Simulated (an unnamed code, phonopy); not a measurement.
# Calculated records

```
! title: Cu (Copper, Fm-3m): thermal expansion from first principles
! method: DFT r2SCAN, scalar-relativistic, plane waves, PAW
! program: the unnamed code and phonopy 4.10.0
! settings of one run: cutoff 580 eV, 20×20×20 k-mesh, Methfessel-Paxton occupations, smearing width 0.2 eV, search for lower states off, highest temperature 1200 K, menu sort level, 4×4×4 q-mesh, PAW set soft 2
! cost: 4 runs, 1.5 h in all on 8 threads of Intel Xeon at 2.70GHz, shared host (the runs of this entry)
! notes: The program’s warnings: thermal expansion settings. C_P at room temperature is 98 % of the classical 3R an atom; C_V is 95 %, and the rest is expansion work. In this metal the study includes the electrons’ free energy, which adds a term that grows with temperature, so the heat capacities need not level off at 3R.
! settings of these figures: r2SCAN, 580 eV, k 20×20×20, q 4×4×4
! volume expansion coefficient at 298 K: 47.63 1e-6/K
! C_P at 298 K: 24.47 J/mol-atom/K
! entropy at 298 K: 32.68 J/mol-atom/K
! isothermal bulk modulus at 298 K: 149.9 GPa
! Grüneisen parameter at 298 K: 2.101
! volume at 298 K: 11.62 Å³/atom
! principal linear expansion coefficients at 298 K: 15.88, 15.88, 15.88 1e-6/K
CELL_PARAMETERS angstrom
0.00000 1.78833 1.78833
1.78833 0.00000 1.78833
1.78833 1.78833 0.00000
ATOMIC_POSITIONS crystal
Cu 0.00000 0.00000 0.00000
```

[Logs are printed without paths, hosts, clocks, repeated set-up lines and the standing remarks that a program may print on its own settings, such as how far it seeks lower states.]

[Hosts, paths, dates, database ids (printed as entryN), source tags and the programs' standing remarks are cut or masked in the printed files.]

[A step with changed settings may run another functional than the one named; its input shows which.]
